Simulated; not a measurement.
# The substitutional impurity Bi_C in Be2C (Fm-3m) at charge +1

How does the lattice of Be2C (Fm-3m) respond to Bi_C at charge +1, and which states lie at the filling edge? The model is a cell of 36 host atoms with 1 C taken out and 1 Bi put in.

Calculated with an electronic-structure code; plane-wave PAW DFT, LDA; relaxation and single points of a defect supercell at fixed charge in a uniform background.

### Step 1. The structure

The cell holds 36 atoms: 24 Be, 11 C and 1 Bi. Cell: a = 6.035 Å, b = 6.035 Å, c = 9.053 Å, α = 60.0°, β = 60.0°, γ = 60.0°. It derives from Be2C (space group Fm-3m). Nearest the centre at fractional (0.500, 0.500, 0.667): Bi36 at 0.00 Å, Be26 at 1.85 Å, Be4 at 1.85 Å, Be7 at 1.85 Å, Be17 at 1.85 Å, Be22 at 1.85 Å, Be35 at 1.85 Å, Be13 at 1.85 Å. The cell carries charge +1.

Structure file:

```xyz
36
Lattice="0.0000 4.2677 4.2677 4.2677 0.0000 4.2677 6.4016 6.4016 0.0000" Properties=species:S:1:pos:R:3 pbc="T T T"
Be    3.2008    3.2008    3.2008
Be    1.0669    1.0669    1.0669
C     0.0000    0.0000    0.0000
Be    5.3347    5.3347    3.2008
Be    3.2008    3.2008    1.0669
C     2.1339    2.1339    0.0000
Be    7.4685    7.4685    3.2008
Be    5.3347    5.3347    1.0669
C     4.2677    4.2677    0.0000
Be    5.3347    3.2008    5.3347
Be    3.2008    1.0669    3.2008
C     2.1339    0.0000    2.1339
Be    7.4685    5.3347    5.3347
Be    5.3347    3.2008    3.2008
C     4.2677    2.1339    2.1339
Be    9.6024    7.4685    5.3347
Be    7.4685    5.3347    3.2008
C     6.4016    4.2677    2.1339
Be    3.2008    5.3347    5.3347
Be    1.0669    3.2008    3.2008
C     0.0000    2.1339    2.1339
Be    5.3347    7.4685    5.3347
Be    3.2008    5.3347    3.2008
C     2.1339    4.2677    2.1339
Be    7.4685    9.6024    5.3347
Be    5.3347    7.4685    3.2008
C     4.2677    6.4016    2.1339
Be    5.3347    5.3347    7.4685
Be    3.2008    3.2008    5.3347
C     2.1339    2.1339    4.2677
Be    7.4685    7.4685    7.4685
Be    5.3347    5.3347    5.3347
C     4.2677    4.2677    4.2677
Be    9.6024    9.6024    7.4685
Be    7.4685    7.4685    5.3347
Bi    6.4016    6.4016    4.2677
```

The host's dielectric constants go in as inputs: 6.91 for the electrons alone, 13.69 with the ions, computed on the host (DFPT, PBEsol, on the LDA cell), and a cell off the functional's own equilibrium shifts the ionic part.

The cell's shortest repeat is 6.0 Å.

### Step 2. Relaxing the atoms, LDA

Random displacements of about 0.03 Å break the site symmetry at the start, so that the relaxation can reach a distorted minimum if there is one. Forces are taken on a 2×2×2 shifted mesh. The cell holds 1 electron fewer than the neutral one, with a uniform background that keeps it neutral on the whole.

qp1.relax/input.yaml reads:

```yaml
crystal:
  lattice:
    - [0.0, 2.13386034, 2.13386034]
    - [2.13386034, 0.0, 2.13386034]
    - [2.13386034, 2.13386034, 0.0]
  atoms:
    - { symbol: Be, position: [0.75, 0.75, 0.75] }
    - { symbol: Be, position: [0.25, 0.25, 0.25] }
    - { symbol: C, position: [0.0, 0.0, 0.0] }
  supercell: [2, 2, 3]
  defects: [{ substitution: { at: 35, symbol: Bi } }]
total_charge: 1
basis:
  ecutwfc: 420
  xc_grid: 2
hamiltonian:
  xc: lda
  pseudopotentials: { kind: paw, paw: { folder: soft_1 }, xc_functional: pbe }
kpoints:
  mp_grid: { grid: [2, 2, 2], shift: [0.5, 0.5, 0.5] }
scf:
  occupations: { method: fixed }
  max_iter: 80
output:
  forces: true
  charged_corrections: { epsilon: 6.91, static_epsilon: 13.69 }
relax:
  f_tol: 0.02
  max_steps: 80
  random_displacement: { amplitude: 0.03, seed: 7129 }
checkpoint:
  write: "../qp1.relax.run"
  compress: false
  write_wavefunctions: true
  write_every: 100000
```

Started as:

```sh
$ dft run input.yaml --threads 4 --pin off --max-ram 15073MiB --backend cpu --events-out ev --progress --plain --runs-dir out
```

Numbers of over 12 decimals in the logs are rounded to 6 here.

Output:

```text
[... repeated set-up lines and file paths are left out, and long positions are rounded to six places ...]
Engine: dft, aarch64-unknown-linux-gnu
Pseudopotentials: kind: paw
Pseudopotential: Be, paw, valence charge 2, recommended cutoff 420 eV (normal), soft_1/Be.paw
Pseudopotential: C, paw, valence charge 4, recommended cutoff 420 eV (normal), soft_1/C.paw
Pseudopotential: Bi, paw, valence charge 15, recommended cutoff 420 eV (normal), soft_1/Bi.paw
Functional definition: SPW92
  exchange = slater_x
  correlation = pw_c
Crystal: 36 atoms, lattice volume = 233.190 Å³
Basis set: ecut = 420 eV, 4543 PW (Γ), exchange–correlation on 90×90×128 points (8 copies of the dense FFT grid, shifted against one another)
Bands: 89, of which v1, the nominal top of the filled ones, is band 53 counted from 1 (52 counted from 0)
Symmetry: 1 space group operations
k-points: 4 of 8 (time reversal used)
Non-local potential: Be, projectors of the file, l = 0: 2, l = 1: 2, l = 2: 1
Non-local potential: C, projectors of the file, l = 0: 2, l = 1: 2, l = 2: 1
Non-local potential: Bi, projectors of the file, l = 0: 2, l = 1: 2, l = 2: 2, l = 3: 1
PAW form: soft (Blöchl's): semilocal exchange-correlation on the pseudo side does not see the compensation charge
PAW frozen core: Be, regenerated for the run's functional, and the local potential with it (the file was generated under x = pbe(κ = 0.804, μ = 0.219515), c = pbe(β = 0.066725))
PAW frozen core: C, regenerated for the run's functional, and the local potential with it (the file was generated under x = pbe(κ = 0.804, μ = 0.219515), c = pbe(β = 0.066725))
PAW frozen core: Bi, regenerated for the run's functional, and the local potential with it (the file was generated under x = pbe(κ = 0.804, μ = 0.219515), c = pbe(β = 0.066725))
PAW one-centre angular grid: Be, 110 points (default); XC on 64 Gauss nodes
PAW one-centre angular grid: C, 110 points (default); XC on 64 Gauss nodes
PAW one-centre angular grid: Bi, 590 points (default); XC on 64 Gauss nodes
Initial density: superposition of atomic densities (chi_scale 0.1, normalization cell, long waves kept (reshape's long-wave potential 0.10 eV rms))
Initial wavefunctions: pseudopotential atomic-orbital guess
Functional: x = slater, c = lda
SCF iter   1: F=—  HF=-16885.855933 eV  |F-HF|=—  |Δ(HF+E_count)|=         —  Δρ=9.61e-2  dr2=2.75e1  ethr=3.10e-3  ⟨swp⟩=7.8  Hψ=1577  notcnv=0  defer=136
preconditioner: auto → Resta (q_TF=auto, 2.392 Å⁻¹)  ε∞=3.8  [insulator: Δε(μ)=2.967 eV  Ē_g=14.302 eV  n_scr=44 (ndim 8)  ℏωp=23.8 eV  f_vac=0.000  ε∞_Penn≈3.8]
SCF iter   2: F=—  HF=-16878.067548 eV  |F-HF|=—  |Δ(HF+E_count)|=    7.79e0  Δρ=3.48e-2  dr2=3.13e0  ethr=3.10e-3  ⟨swp⟩=2.5  Hψ=598  notcnv=0  defer=136
SCF iter   3: F=—  HF=-16877.231209 eV  |F-HF|=—  |Δ(HF+E_count)|=   8.36e-1  Δρ=1.39e-2  dr2=4.43e-1  ethr=2.95e-3  ⟨swp⟩=3.5  Hψ=441  notcnv=0  defer=136
SCF iter   4: F=—  HF=-16877.108916 eV  |F-HF|=—  |Δ(HF+E_count)|=   1.22e-1  Δρ=1.44e-3  dr2=5.96e-3  ethr=4.18e-4  ⟨swp⟩=3.2  Hψ=391  notcnv=0  defer=136
SCF iter   5: F=—  HF=-16877.108442 eV  |F-HF|=—  |Δ(HF+E_count)|=   4.74e-4  Δρ=4.77e-4  dr2=5.32e-4  ethr=5.62e-6  ⟨swp⟩=3.5  Hψ=581  notcnv=0  defer=136
SCF iter   6: F=—  HF=-16877.108451 eV  |F-HF|=—  |Δ(HF+E_count)|=   9.23e-6  Δρ=1.64e-4  dr2=7.40e-5  ethr=5.02e-7  ⟨swp⟩=2.0  Hψ=402  notcnv=0  defer=136
SCF iter   7: F=-16877.108433 eV  HF=-16877.108434 eV  |F-HF|=3.93e-7  |Δ(HF+E_count)|=   1.74e-5  Δρ=2.61e-5  dr2=1.13e-6  ethr=9.43e-9  ⟨swp⟩=4.0  Hψ=1204  notcnv=0
SCF 1 converged in 7 iterations: F = -16877.108433 eV  dr2 = 1.13e-6
  greatest PAW one-centre occupation: 0.988 electrons in one spin orbital (limit 2), on the Bi atom at site 35 (counted from 0), in its partial waves of l = 2
relax step   1: F+E_penalty+E_count = -16877.10843333 eV  Δ(F+E_penalty+E_count) = +0.000e0 eV  max|allowed force component| = 8.055e0 eV/Å  Δτ_max = 0.0000 Å  (7 SCF iters, dr2 threshold 1.00e-5 eV, accepted)
[... the SCF cycles and remarks between the steps are left out from here to the last step ...]
relax step   2: F+E_penalty+E_count = -16887.50079698 eV  Δ(F+E_penalty+E_count) = -1.039e1 eV  max|allowed force component| = 2.577e0 eV/Å  Δτ_max = 0.1951 Å  (5 SCF iters, dr2 threshold 1.00e-4 eV, accepted)
relax step   3: F+E_penalty+E_count = -16889.16110384 eV  Δ(F+E_penalty+E_count) = -1.660e0 eV  max|allowed force component| = 7.821e-1 eV/Å  Δτ_max = 0.2000 Å  (5 SCF iters, dr2 threshold 1.00e-4 eV, accepted)
relax step   4: F+E_penalty+E_count = -16889.47168203 eV  Δ(F+E_penalty+E_count) = -3.106e-1 eV  max|allowed force component| = 1.472e-1 eV/Å  Δτ_max = 0.0736 Å  (5 SCF iters, dr2 threshold 5.63e-5 eV, accepted)
relax step   5: F+E_penalty+E_count = -16889.48285980 eV  Δ(F+E_penalty+E_count) = -1.118e-2 eV  max|allowed force component| = 4.980e-2 eV/Å  Δτ_max = 0.0166 Å  (5 SCF iters, dr2 threshold 1.35e-6 eV, accepted)
SCF iter   1: F=—  HF=-16889.483701 eV  |F-HF|=—  |Δ(HF+E_count)|=         —  Δρ=3.70e-4  dr2=5.66e-4  ethr=2.81e-6  ⟨swp⟩=4.0  Hψ=712  notcnv=0  defer=136
SCF iter   2: F=—  HF=-16889.483538 eV  |F-HF|=—  |Δ(HF+E_count)|=   1.63e-4  Δρ=1.63e-4  dr2=9.28e-5  ethr=5.34e-7  ⟨swp⟩=1.0  Hψ=388  notcnv=0  defer=125
SCF iter   3: F=—  HF=-16889.483469 eV  |F-HF|=—  |Δ(HF+E_count)|=   6.98e-5  Δρ=2.52e-5  dr2=1.60e-6  ethr=8.75e-8  ⟨swp⟩=2.0  Hψ=381  notcnv=0  defer=125
SCF iter   4: F=—  HF=-16889.483468 eV  |F-HF|=—  |Δ(HF+E_count)|=   5.37e-7  Δρ=8.00e-6  dr2=1.43e-7  ethr=9.43e-11  ⟨swp⟩=4.8  Hψ=1048  notcnv=0
SCF iter   5: F=-16889.483468 eV  HF=-16889.483468 eV  |F-HF|=9.09e-10  |Δ(HF+E_count)|=   4.10e-8  Δρ=1.30e-6  dr2=2.95e-9  ethr=9.43e-11  ⟨swp⟩=4.0  Hψ=888  notcnv=0
SCF 6 converged in 5 iterations: F = -16889.483468 eV  dr2 = 2.95e-9
relax step   6: F+E_penalty+E_count = -16889.48346811 eV  Δ(F+E_penalty+E_count) = -6.083e-4 eV  max|allowed force component| = 5.407e-3 eV/Å  Δτ_max = 0.0027 Å  (5 SCF iters, accepted)
NSCF: frozen V_eff on 4 k-points
the band table was solved once a step of the walk had ended and its energy, with any forces and stress, was formed, with the checks that follow a solve (2098 applications of the Hamiltonian). They found nothing against the state; [...]
SCF converged after 5 iterations
Free energy (F): -16889.483468 eV
Harris-Foulkes:  -16889.483468 eV  (|F-HF|=9.09e-10)
Internal energy: -16889.483468 eV  (E = F + TS)
E sigma→0 (E₀):  -16889.483468 eV
Fermi energy:    12.011831 eV
--- Per-component energies (eV) ---
  E_band       = 334.067884
  E_kinetic    = 1842.483331
  E_local      = -2177.890690  (includes V_loc(G=0)·N_el)
  E_nonlocal   = 777.743146
  E_hartree    = 824.042967
  E_xc         = -1184.743860
  E_vxc        = -1310.274307  (∫ρ·V_xc dr)
  E_paw        = -12690.277361  (= ΣΔE_a)
  E_vpaw       = -446.080025  (= ΣTr[D̂ρ^β])
  E_aug_tail   = 0.000391  (compensation charges beyond the density's cutoff)
  E_ewald      = -4282.254617
  E_core_change = 1.413227  (= ΣΔE_core)
  E_smearing   = -0.000000  (= −TS)
  E_closure    = -0.000000  (closes the sum)
  E_deformation_potential = 22.156593  (in the stress; not in F)
  Σ components = -16889.483468   (vs F -16889.483468, Δ=0.00e0)
--- Forces (eV/Å), atoms counted from 1 ---
  atom   1  Be    -0.00103763    -0.00104149     0.00072232
  atom   2  Be    -0.00012598     0.00002009     0.00054207
  atom   3  C     -0.00083663    -0.00082124     0.00138785
  atom   4  Be     0.00313862     0.00292189     0.00540676
  atom   5  Be     0.00022320     0.00019490    -0.00198471
  atom   6  C      0.00066054     0.00059910    -0.00118117
  atom   7  Be     0.00064188     0.00049601     0.00005684
  atom   8  Be     0.00063709     0.00076897    -0.00062021
  atom   9  C     -0.00015573    -0.00012268     0.00013516
  atom  10  Be    -0.00090600    -0.00095944     0.00032431
  atom  11  Be     0.00101711     0.00086941    -0.00024196
  atom  12  C      0.00151213    -0.00386638    -0.00149232
  atom  13  Be     0.00031389    -0.00110911     0.00194059
  atom  14  Be     0.00126139    -0.00145874     0.00043875
  atom  15  C     -0.00168273     0.00374304     0.00156853
  atom  16  Be     0.00172669    -0.00112910    -0.00062210
  atom  17  Be     0.00093824    -0.00083410    -0.00198897
  atom  18  C     -0.00014037    -0.00026475     0.00004605
  atom  19  Be    -0.00100137    -0.00097969     0.00017830
  atom  20  Be     0.00078747     0.00102915    -0.00027896
  atom  21  C     -0.00381054     0.00135767    -0.00148856
  atom  22  Be    -0.00137271     0.00048344     0.00202004
  atom  23  Be    -0.00134190     0.00140835     0.00044269
  atom  24  C      0.00368884    -0.00171334     0.00152726
  atom  25  Be    -0.00109704     0.00163464    -0.00078677
  atom  26  Be    -0.00097572     0.00114864    -0.00190937
  atom  27  C     -0.00007439    -0.00034756     0.00006796
  atom  28  Be     0.00009891    -0.00004764    -0.00066303
  atom  29  Be     0.00124993     0.00117656    -0.00076949
  atom  30  C     -0.00138630    -0.00142822     0.00360636
  atom  31  Be    -0.00100570    -0.00087184     0.00070271
  atom  32  Be    -0.00025849    -0.00023582    -0.00036910
  atom  33  C      0.00139169     0.00149871    -0.00360596
  atom  34  Be    -0.00008619    -0.00005298     0.00192899
  atom  35  Be    -0.00250777    -0.00267341    -0.00487237
  atom  36  Bi     0.00051639     0.00060779    -0.00016865
  max |Σ_I F_I| component: 8.31e-7 eV/Å
--- Charged-cell corrections in eV (Makov–Payne, q = +1.000 e, ε = 13.690) ---
  F (periodic)     = -16889.483468  (uncorrected; the corrections below are reported, never added to it)
  E_corr1          = +0.238149  (monopole, q²α_M/2εL)
  F Makov-Payne    = -16889.245319  (F + E_corr1; no measured alignment; for a localised charge, not one spread in a band: unchecked)
  no potential alignment in this run, which stands beside a crystal: run the host's input off dft write-host-input, and read the two finished runs by dft place-levels (neither reads a slab, a wire or a sheet, whose cell leaves a vacuum)
--- Band table (eV) ---
  k-point 0: bands = ["-11.1639", "-11.1588", "-11.1540", "-10.9227", [... 81 left out ...] "20.1589", "20.5829", "20.6198", "20.7502"]
  k-point 1: bands = ["-11.1639", "-11.1587", "-11.1540", "-10.9227", [... 81 left out ...] "20.7578", "20.8913", "21.0133", "21.0992"]
  [... further k-points left out ...]
--- Relaxed structure (6 steps of the walk, 6 accepted, 0 SCFs on fresh bases) ---
  F+E_penalty+E_count = -16889.48346811 eV   max|allowed force component| = 5.407e-3 eV/Å
  atoms:
    - { symbol: Be, position: [0.380011, 0.380534, 0.243065] }
    - { symbol: Be, position: [0.121167, 0.121689, 0.085685] }
    - { symbol: C, position: [-0.001314, -0.000793, 0.002821] }
    - { symbol: Be, position: [0.352660, 0.353168, 0.570580] }
    - { symbol: Be, position: [0.128112, 0.128641, 0.405986] }
    - { symbol: C, position: [0.000647, 0.001168, 0.331460] }
    - { symbol: Be, position: [0.353019, 0.353533, 0.959892] }
    - { symbol: Be, position: [0.117911, 0.118440, 0.762282] }
    - { symbol: C, position: [-0.000345, 0.000194, 0.667147] }
    - { symbol: Be, position: [0.372569, 0.875052, 0.247918] }
    - { symbol: Be, position: [0.124812, 0.627277, 0.086352] }
    - { symbol: C, position: [-0.010854, 0.498546, 0.008629] }
    - { symbol: Be, position: [0.355362, 0.937251, 0.568855] }
    - { symbol: Be, position: [0.127177, 0.634134, 0.409140] }
    - { symbol: C, position: [0.010193, 0.501831, 0.325644] }
    - { symbol: Be, position: [0.365730, 0.872673, 0.925128] }
    - { symbol: Be, position: [0.062613, 0.644488, 0.765431] }
    - { symbol: C, position: [-0.000334, 0.500186, 0.667143] }
    - { symbol: Be, position: [0.874531, 0.373093, 0.247917] }
    - { symbol: Be, position: [0.626756, 0.125335, 0.086354] }
    - { symbol: C, position: [0.498025, -0.010335, 0.008630] }
    - { symbol: Be, position: [0.936710, 0.355900, 0.568857] }
    - { symbol: Be, position: [0.633615, 0.127697, 0.409133] }
    - { symbol: C, position: [0.501307, 0.010716, 0.325644] }
    - { symbol: Be, position: [0.872160, 0.366250, 0.925128] }
    - { symbol: Be, position: [0.643947, 0.063152, 0.765431] }
    - { symbol: C, position: [0.499669, 0.000178, 0.667144] }
    - { symbol: Be, position: [0.878177, 0.878692, 0.248584] }
    - { symbol: Be, position: [0.619327, 0.619845, 0.091196] }
    - { symbol: C, position: [0.501395, 0.501913, 0.003259] }
    - { symbol: Be, position: [0.881406, 0.881939, 0.572009] }
    - { symbol: Be, position: [0.646337, 0.646860, 0.374341] }
    - { symbol: C, position: [0.497941, 0.498462, 0.331002] }
    - { symbol: Be, position: [0.871214, 0.871745, 0.928291] }
    - { symbol: Be, position: [0.646665, 0.647174, 0.763681] }
    - { symbol: Bi, position: [0.499659, 0.500201, 0.667110] }
```

Wall time 13 s (4 threads of Arm Neoverse V2, shared host); peak memory 0.75 GiB; 47 s of CPU time.

Step by step:

```tsv
step	energy less that of the first step (eV)	largest force component (eV/Å)
1	0.0000	8.0548
2	-10.3924	2.5773
3	-12.0527	0.7821
4	-12.3632	0.1472
5	-12.3744	0.0498
6	-12.3750	0.0054
```

The atoms that moved most (Å, from the sites as typed, ahead of the random displacement, the mean shift of all atoms taken out):

```tsv
atom	dx	dy	dz	length
Be32	-0.181	-0.181	0.185	0.316
Be7	0.181	0.181	-0.185	0.316
Be4	-0.179	-0.179	-0.188	0.315
Be35	0.178	0.178	0.188	0.315
Be13	0.169	-0.178	0.182	0.306
Be17	0.178	-0.169	-0.182	0.306
Be22	-0.178	0.169	0.182	0.306
Be26	-0.169	0.178	-0.182	0.306
```

The relaxed structure:

```xyz
36
Lattice="0.0000 4.2677 4.2677 4.2677 0.0000 4.2677 6.4016 6.4016 0.0000" Properties=species:S:1:pos:R:3 pbc="T T T"
Be    3.1800    3.1778    3.2458
Be    1.0679    1.0656    1.0364
C     0.0147    0.0125   -0.0090
Be    5.1598    5.1577    3.0123
Be    3.1480    3.1457    1.0958
C     2.1269    2.1246    0.0077
Be    7.6536    7.6514    3.0154
Be    5.3853    5.3830    1.0087
C     4.2716    4.2693   -0.0006
Be    5.3215    3.1771    5.3245
Be    3.2298    1.0855    3.2097
C     2.1829    0.0089    2.0813
Be    7.6415    5.1582    5.5165
Be    5.3254    3.1619    3.2491
C     4.2263    2.1281    2.1852
Be    9.6466    7.4831    5.2852
Be    7.6505    5.1672    3.0177
C     6.4054    4.2693    2.1332
Be    3.1793    5.3193    5.3245
Be    1.0877    3.2276    3.2097
C     0.0111    2.1807    2.0813
Be    5.1605    7.6392    5.5165
Be    3.1641    5.3232    3.2491
C     2.1304    4.2241    2.1852
Be    7.4853    9.6444    5.2852
Be    5.1695    7.6482    3.0177
C     4.2715    6.4032    2.1332
Be    5.3413    5.3391    7.4978
Be    3.2291    3.2269    5.2884
C     2.1629    2.1607    4.2818
Be    7.4256    7.4234    7.5255
Be    5.1570    5.1548    5.5190
C     4.2462    4.2440    4.2524
Be    9.6629    9.6606    7.4385
Be    7.6507    7.6485    5.5217
Bi    6.4053    6.4030    4.2671
```

The largest force component ends at 0.0054 eV/Å, within the tolerance of 0.02 eV/Å. The energy fell by 12.38 eV, counted from the randomly displaced start.

Neighbours of Bi36 at the end:

```tsv
atom	distance (Å)
Be17	2.154
Be26	2.154
Be13	2.154
Be22	2.154
Be4	2.163
Be35	2.163
Be32	2.164
Be7	2.164
```

(Continued in part 2 of 2.)

[Logs are printed without paths, hosts, clocks, repeated set-up lines and the standing remarks that a program may print on its own settings, such as how far it seeks lower states.]

[Hosts, paths, dates, database ids (printed as entryN), source tags and the programs' standing remarks are cut or masked in the printed files.]

[A defect's name tells the site on which it was built; relaxed atoms can leave that site.]

[For some hosts the program warned that the k-mesh of the response run may be too coarse for force constants and the static dielectric constant; such warnings are not shown here.]
